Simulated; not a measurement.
# SrO (Fm-3m):S_O, thermodynamic levels from a 54-atom cell

Charge states of S_O in SrO (Fm-3m), set against the band edges. Model: a cell of 54 host atoms with 1 O taken out and 1 S put in.

Program: an electronic-structure code. Level of theory: place-levels on r2SCAN runs: charge-transition levels and formation energies with image-charge correction and potential alignment at the atomic sites; PAW set soft_1. Results are calculated unless marked as measured.

## Step 1: Starting point

The cell holds 54 atoms: 27 Sr, 26 O and 1 S. Cell: a = 10.947 Å, b = 10.947 Å, c = 10.947 Å, α = 60.0°, β = 60.0°, γ = 60.0°. It derives from SrO (space group Fm-3m). Nearest the centre at fractional (0.667, 0.667, 0.333): S52 at 0.00 Å, Sr27 at 2.58 Å, Sr33 at 2.58 Å, Sr31 at 2.58 Å, Sr43 at 2.58 Å, Sr45 at 2.58 Å, Sr49 at 2.58 Å, O46 at 3.65 Å.

Coordinates:

```xyz
54
Lattice="0.0000 7.7404 7.7404 7.7404 0.0000 7.7404 7.7404 7.7404 0.0000" Properties=species:S:1:pos:R:3 pbc="T T T"
Sr    2.5801    2.5801    2.5801
O     0.0000    0.0000    0.0000
Sr    5.1603    5.1603    2.5801
O     2.5801    2.5801    0.0000
Sr    7.7404    7.7404    2.5801
O     5.1603    5.1603    0.0000
Sr    5.1603    2.5801    5.1603
O     2.5801    0.0000    2.5801
Sr    7.7404    5.1603    5.1603
O     5.1603    2.5801    2.5801
Sr   10.3205    7.7404    5.1603
O     7.7404    5.1603    2.5801
Sr    7.7404    2.5801    7.7404
O     5.1603    0.0000    5.1603
Sr   10.3205    5.1603    7.7404
O     7.7404    2.5801    5.1603
Sr   12.9007    7.7404    7.7404
O    10.3205    5.1603    5.1603
Sr    2.5801    5.1603    5.1603
O     0.0000    2.5801    2.5801
Sr    5.1603    7.7404    5.1603
O     2.5801    5.1603    2.5801
Sr    7.7404   10.3205    5.1603
O     5.1603    7.7404    2.5801
Sr    5.1603    5.1603    7.7404
O     2.5801    2.5801    5.1603
Sr    7.7404    7.7404    7.7404
O     5.1603    5.1603    5.1603
Sr   10.3205   10.3205    7.7404
O     7.7404    7.7404    5.1603
Sr    7.7404    5.1603   10.3205
O     5.1603    2.5801    7.7404
Sr   10.3205    7.7404   10.3205
O     7.7404    5.1603    7.7404
Sr   12.9007   10.3205   10.3205
O    10.3205    7.7404    7.7404
Sr    2.5801    7.7404    7.7404
O     0.0000    5.1603    5.1603
Sr    5.1603   10.3205    7.7404
O     2.5801    7.7404    5.1603
Sr    7.7404   12.9007    7.7404
O     5.1603   10.3205    5.1603
Sr    5.1603    7.7404   10.3205
O     2.5801    5.1603    7.7404
Sr    7.7404   10.3205   10.3205
O     5.1603    7.7404    7.7404
Sr   10.3205   12.9007   10.3205
O     7.7404   10.3205    7.7404
Sr    7.7404    7.7404   12.9007
O     5.1603    5.1603   10.3205
Sr   10.3205   10.3205   12.9007
S     7.7404    7.7404   10.3205
Sr   12.9007   12.9007   12.9007
O    10.3205   10.3205   10.3205
```

Screening for the image-charge correction: ε∞ = 3.86, ε0 = 21.43, computed on the host (DFPT, PBEsol, on the r2SCAN cell), and a cell off the functional's own equilibrium shifts the ionic part.

The cell's shortest repeat is 10.9 Å.

## Step 2: Charge states

Levels follow from differences of total energies between charge states, each relaxed by itself.

Random displacements of about 0.05 Å break the site symmetry at the start, so that the relaxation can reach a distorted minimum if there is one. Forces are taken at one point at (¼, ¼, ¼). The cell holds 1 electron more than the neutral one, with a uniform background that keeps it neutral on the whole. The electron count is odd, so at least one spin is unpaired; this run locks the moment at 1 μB.

The sampling was tested on the host first: at the k-points planned (1x1x1 shifted 0.25 0.25 0.25) its energy lies 0.003 eV an atom from the dense-mesh value, under the bound of 0.02 eV set for this test; that bounds the host's error, not the defect's.

One state's input; the others differ in charge, spin, start and seed, and in occupations where the table says so.

qm1_M1.relax/input.yaml reads:

```yaml
crystal:
  lattice:
    - [0.0, 2.58013597, 2.58013597]
    - [2.58013597, 0.0, 2.58013597]
    - [2.58013597, 2.58013597, 0.0]
  atoms:
    - { symbol: Sr, position: [0.5, 0.5, 0.5] }
    - { symbol: O, position: [0.0, 0.0, 0.0] }
  supercell: [3, 3, 3]
  defects: [{ substitution: { at: 51, symbol: S } }]
total_charge: -1
basis:
  ecutwfc: 500
  xc_grid: 2
hamiltonian:
  xc: r2scan
  pseudopotentials: { kind: paw, paw: { folder: soft_1 } }
kpoints:
  mp_grid: { grid: [1, 1, 1], shift: [0.25, 0.25, 0.25] }
magnetization:
  spin_polarized: true
  initial_magnetization: 1
  spin_locking: { lock_magnetization: hard }
scf:
  occupations: { method: fixed }
  max_iter: 100
output:
  forces: true
  charged_corrections: { epsilon: 3.86, static_epsilon: 21.43 }
relax:
  f_tol: 0.02
  max_steps: 80
  random_displacement: { amplitude: 0.05, seed: 6337 }
checkpoint:
  write: "../qm1_M1.relax.run"
  compress: false
  write_wavefunctions: true
  write_every: 100000
```

The run is started by

```
$ dft run input.yaml --threads 4 --pin off --max-ram 15073MiB --backend cpu --events-out ev --progress --plain --runs-dir out
```

Defect states can disperse in a cell of this size, so the energy is taken again at a 2×2×2 shifted mesh, on the relaxed structure.

The run of this state that the levels use, under r2SCAN:

qm1_M1.point/input.yaml reads:

```yaml
crystal:
  checkpoint: "../qm1_M1.relax.run"
  host: checkpoint
total_charge: -1
basis:
  ecutwfc: 500
  xc_grid: 2
hamiltonian:
  xc: r2scan
  pseudopotentials: { kind: paw, paw: { folder: soft_1 } }
kpoints:
  mp_grid: { grid: [2, 2, 2], shift: [0.5, 0.5, 0.5] }
magnetization:
  spin_polarized: true
  initial_magnetization: 1
  spin_locking: { lock_magnetization: hard }
scf:
  occupations: { method: fermi_dirac, width: 0.01 }
  max_iter: 100
output:
  forces: true
  eigenvalues: true
  charged_corrections:
    epsilon: 3.86
    static_epsilon: 21.43
    defect_position: [0.666667, 0.666667, 0.333333]
  eigenstates: { localisation: true }
  populations: true
  efg: {}
  band_densities: [{ bands: [v1, v1] }, { bands: [c1, c1] }]
  write_density: true
  write_potential: true
  volumetric_format: npy
checkpoint:
  read: "../qm1_M1.relax.run"
  write: "../qm1_M1.point.run"
  compress: false
  write_wavefunctions: false
  write_every: 100000
```

Relaxations under r2SCAN at one point at (¼, ¼, ¼); times on 4 threads of Arm Neoverse V1, shared host:

```
charge  moment (μB)  occupations    outcome  steps  largest displacement against the far atoms (Å)     time
    −1            1        fixed  converged      6                                            0.17  5.9 min
     0            0        fixed  converged      4                                            0.17  1.7 min
    +1            1        fixed  converged      6                                            0.18  9.3 min
```

Single points under r2SCAN at a 2×2×2 shifted mesh; times on 4 threads of Arm Neoverse V1, shared host:

```
charge  moment (μB)  occupations    outcome     time
    −1            1  fermi-dirac  converged    6 min
     0            0  fermi-dirac  converged  2.2 min
    +1            1  fermi-dirac  converged  7.2 min
```

Distances (Å) from S52 to the nearest atoms after relaxation with r2SCAN:

```
charge  moment (μB)       1.       2.       3.       4.       5.       6.
    −1            1  Sr 2.75  Sr 2.75  Sr 2.75  Sr 2.75  Sr 2.75  Sr 2.75
     0            0  Sr 2.75  Sr 2.75  Sr 2.75  Sr 2.75  Sr 2.75  Sr 2.75
    +1            1  Sr 2.76  Sr 2.76  Sr 2.76  Sr 2.76  Sr 2.76  Sr 2.76
```

## Step 3: Levels against the band edges, r2SCAN

A charged cell interacts with its images and the background, and its potential has another zero than the host's. place-levels removes the first by a point-charge model, screened by the static dielectric constant since the ions have relaxed around the charge, and the second by comparing potentials at atoms far from the defect.

The host is a run of the defect-free crystal in the same cutoffs, grids and k-points, so that basis and sampling errors cancel in part in the differences. Its band edges come from a run of the primitive cell that searches the zone for them. Chemical potentials are energies per atom of O (O2 molecule) and S (S12 rings, Pnnm, not the stable S8 form), run with the same functional and cutoff.

levels.point.yaml reads:

```yaml
host:
  run: host.point.run
  levels_from: { run: edges.point.run }
states: [qm1_M1.point.run, q0.point.run, qp1_M1.point.run]
geometry_from:
  qm1_M1.point.run: qm1_M1.relax.run
  q0.point.run: q0.relax.run
  qp1_M1.point.run: qp1_M1.relax.run
chemical_potentials:
  O:
    energy: -565.989614
    dataset: <sha256 of the dataset>
  S:
    energy: -905.804739
    dataset: "<sha256 of the dataset>"
epsilon: 3.86
static_epsilon: 21.43
vertical:
  - { from: qm1_M1.point.run, to: qm1_M1.point_neutral.run }
  - { from: qp1_M1.point.run, to: qp1_M1.point_neutral.run }
```

The run is started by

```
$ dft place-levels levels.point.yaml -- --threads 4 --pin off --max-ram 15073MiB
```

Numbers of over 12 decimals in the logs are rounded to 6 here.

What it wrote:

```text
[... repeated set-up lines and file paths are left out, and long positions are rounded to six places ...]
(+1/0) 0.000 eV above the valence edge (-0.143 eV without the band-filling correction), 3.799 eV under the conduction edge
(0/-1) 3.834 eV above the valence edge (+4.055 eV without the band-filling correction), in the conduction band
formation energy of charge +1: +2.571 eV with the Fermi level at the valence edge
formation energy of charge 0: +2.571 eV with the Fermi level at the valence edge
formation energy of charge -1: +6.405 eV with the Fermi level at the valence edge
vertical -1 to 0: no energy, since no alignment is typed
  the change from vertical[0].from (qm1_M1.point.run) to vertical[0].to (qm1_M1.point_neutral.run): by its potential at epsilon 3.86 it stands at 0.667 0.666 0.332, with an rms radius of about 6.9 Å (4.0 4.0 4.0 Å across the planes of the cell's vectors); [...]
vertical +1 to 0: no energy, since no alignment is typed
  the change from vertical[1].from (qp1_M1.point.run) to vertical[1].to (qp1_M1.point_neutral.run): by its potential at epsilon 3.86 it stands at 0.668 0.666 0.334, with an rms radius of about 5.1 Å (2.9 2.7 3.1 Å across the planes of the cell's vectors); [...]
  edges by r2scan of host.levels_from (edges.point.run), its mesh sampled to repeats of 32.84 Å (the valence edge +0.086 eV and the conduction edge -0.223 eV from those of the host's own run), gap 3.799 eV; the host is sampled to repeats of 21.89 Å
  the defect's cells are sampled to repeats of 21.89 Å, like sampling
  charge +1: -111775.5639 eV with its correction of +0.218 eV, at epsilon 21.43, aligned at sites: +0.1189 eV, mean over 21 atomic sites at or beyond 5.47 Å from the defect at [0.6667, 0.6667, 0.3333], with -0.000000 for the charge's moments and without [...]
  states[2] (qp1_M1.point.run): levels filled in part (TS 0.007 eV): its energy is of no whole electron's
  charge 0: +0.000 eV for its dipole among its images, +0.000 omitted
  charge -1: -111756.6200 eV with its correction of -0.061 eV, at epsilon 21.43, aligned at sites: +0.1606 eV, mean over 21 atomic sites at or beyond 5.47 Å from the defect at [0.6667, 0.6667, 0.3333], with +0.000000 for the charge's moments and without [...]
  states[0] (qm1_M1.point.run): levels filled in part (TS 0.002 eV): its energy is of no whole electron's
  of states[2] (qp1_M1.point.run): it parts from the run at its places by a charge that spreads by about 3.1 Å along one vector (1.5 Å or more is wide), by its potential at epsilon 3.86, taken for that of held ions (one typed too small widens it), where the [...]
  of states[1] (q0.point.run): its alignment with the host at atomic sites is doubtful: the cell is too small to show whether the defect's potential has decayed: take a larger one
  of states[0] (qm1_M1.point.run): it parts from the run at its places by a charge that spreads by about 4 Å along one vector (1.5 Å or more is wide), by its potential at epsilon 3.86, taken for that of held ions (one typed too small widens it), where the [...]
  vertical[0].from (qm1_M1.point.run): levels filled in part (TS 0.002 eV): its energy is of no whole electron's
  of vertical[0].from (qm1_M1.point.run): its moments are held at its close (magnetization.spin_locking), by a field of 0.086 eV a Bohr magneton, and its energy and levels are of the state that this holds: a run that lets them go can end lower; [...]
  vertical[1].from (qp1_M1.point.run): levels filled in part (TS 0.007 eV): its energy is of no whole electron's
  of vertical[1].from (qp1_M1.point.run): stability_check_not_made; [...]
```

Wall time 0.38 s (4 threads of Arm Neoverse V1, shared host).

Levels between the charges placed, in eV above the valence top:

```
        gap (eV)  (+1/0)  (0/−1)
r2SCAN      3.80    0.00    3.83
```

Corrections by state:

```
charge  moment (μB)  image terms and alignment (eV)  band filling (eV)  ε used  over the lowest of its charge, as the program ranks them, band filling apart (eV)
    +1          1.0                           0.218             -0.143   21.43                                                                              0.000
     0          0.0                           0.000                  -       -                                                                              0.000
    −1          1.0                          -0.061             -0.221   21.43                                                                              0.000
```

The charged structures listed were also run neutral, and place-levels reads from each pair, by the potential or the spins, how wide the charge is by which they differ; that can be the carrier of either run.

```
charge  rms radius (Å)  spread where it is widest against the cell (Å)  wide from (Å)  reading
    +1             5.1                                            3.10           1.55     wide
    −1             6.9                                            3.99           1.55     wide
```

The neutral runs of these pairs need not share the spin of the lowest neutral state, and very wide values only mean spread over the cell.

From the program's caveats on the states, each cut to its opening words:

- charge +1 (1 μB): it parts from the run at its places by a charge that spreads by about 3.1 Å along one vector (1.5 Å or more is wide), by its potential at epsilon 3.86, taken [...]
- charge +1 (1 μB): a band-filling correction moves a carrier to the host's band edge, which changes its energy by -0.143 eV
- charge +1 (1 μB), 0, −1 (1 μB): its alignment with the host at atomic sites is doubtful: the cell is too small to show whether the defect's potential has decayed: take a larger one
- charge +1 (1 μB), −1 (1 μB): flagged: stability check not made
- charge −1 (1 μB): it parts from the run at its places by a charge that spreads by about 4 Å along one vector (1.5 Å or more is wide), by its potential at epsilon 3.86, taken for [...]
- charge −1 (1 μB): a band-filling correction moves a carrier to the host's band edge, which changes its energy by -0.221 eV
- charge −1 (1 μB): its moments are held at its close (magnetization.spin_locking), by a field of 0.086 eV a Bohr magneton, and its energy and levels are of the state that this [...]

Formation energies (eV), elemental references (Δμ(O) = 0.00 eV, Δμ(S) = 0.00 eV):

```
charge  Fermi level at the valence top  at the conduction bottom
    +1                            2.57                      6.37
     0                            2.57                      2.57
    −1                            6.41                      2.61
```

## Step 4: Effect of the sampling

The relaxations' own energies give the levels at their sampling, for comparison.

levels.relax_mesh.yaml reads:

```yaml
host:
  run: host.relax.run
  levels_from: { run: edges.relax.run }
states: [qm1_M1.relax.run, q0.relax.run, qp1_M1.relax.run]
chemical_potentials:
  O:
    energy: -565.989614
    dataset: <sha256 of the dataset>
  S:
    energy: -905.804739
    dataset: "<sha256 of the dataset>"
```

The run is started by

```
$ dft place-levels levels.relax_mesh.yaml -- --threads 4 --pin off --max-ram 15073MiB
```

What it wrote:

```text
[...]
formation energy of charge +1: +2.590 eV with the Fermi level at the valence edge
formation energy of charge 0: +2.590 eV with the Fermi level at the valence edge
formation energy of charge -1: +6.434 eV with the Fermi level at the valence edge
  edges by r2scan of host.levels_from (edges.relax.run), its mesh sampled to repeats of 32.84 Å (the valence edge +0.075 eV and the conduction edge -0.477 eV from those of the host's own run), gap 3.799 eV; the host is sampled to repeats of 10.95 Å
[... the lines on each state left out ...]
```

Run time: 0.14 s. Hardware: 4 threads.

Levels between neighbouring charges, in eV above the valence top:

```
                        gap (eV)  (+1/0)  (0/−1)
one point at (¼, ¼, ¼)      3.80    0.00    3.84
  a 2×2×2 shifted mesh      3.80    0.00    3.83
```

Going from one point at (¼, ¼, ¼) to a 2×2×2 shifted mesh moves formation energies against the elements by up to 0.03 eV; band-filling terms, which differ between samplings, are in these energies.

## Step 5: Results

```
gap of the host                                                             : 3.80 eV (r2SCAN)
level (plus 1/0)                                                            : 0.00 eV above the valence top (-0.14 eV above the valence top without the band-filling term)
level (0/minus 1)                                                           : 3.83 eV above the valence top, past the conduction bottom (4.06 eV above the valence top without the band-filling term)
lowest of the charges placed, just above the valence top (0.02 eV)          : 0
lowest of the charges placed, just below the conduction bottom (0.02 eV)    : 0
lowest formation energy at mid-gap of the charges run, elemental references : 2.57 eV
```

Of the charges placed (−1, 0 and +1), 0 is the lowest from 0.02 eV above the valence top to 0.02 eV below the conduction bottom, a gap of 3.80 eV. States placed: +1 at 1 μB; 0 at 0 μB; −1 at 1 μB. Other spin states or structures, where not listed, weren't placed. The program finds carriers beyond a band edge of the host and adds a band-filling term at charge −1 (-0.22 eV) and +1 (-0.14 eV); steps to such a charge show no bound level, and a defect level inside a band would be read the same way. S is taken at its element; compounds, which aren't counted here, bound the chemical potentials and would shift these formation energies. Going from one point at (¼, ¼, ¼) to a 2×2×2 shifted mesh moves formation energies against the elements by up to 0.03 eV; band-filling terms, which differ between samplings, are in these energies. The program doubts the alignment of potentials for at least one state, a sign that the cell is small. Limits: r2SCAN makes the gap too small and tends to spread out bound carriers; where a gas molecule sets a chemical potential or the host's formation energy, its binding is uncorrected.

[Logs are printed without paths, hosts, clocks, repeated set-up lines and the standing remarks that a program may print on its own settings, such as how far it seeks lower states.]

[Hosts, paths, dates, database ids (printed as entryN), source tags and the programs' standing remarks are cut or masked in the printed files.]

[Where a table of states has a column of steps, it counts the stored structures, which are thinned; the runs took as many ionic steps or more.]

[A defect's name tells the site on which it was built; relaxed atoms can leave that site.]

[For some hosts the program warned that the k-mesh of the response run may be too coarse for force constants and the static dielectric constant; such warnings are not shown here.]
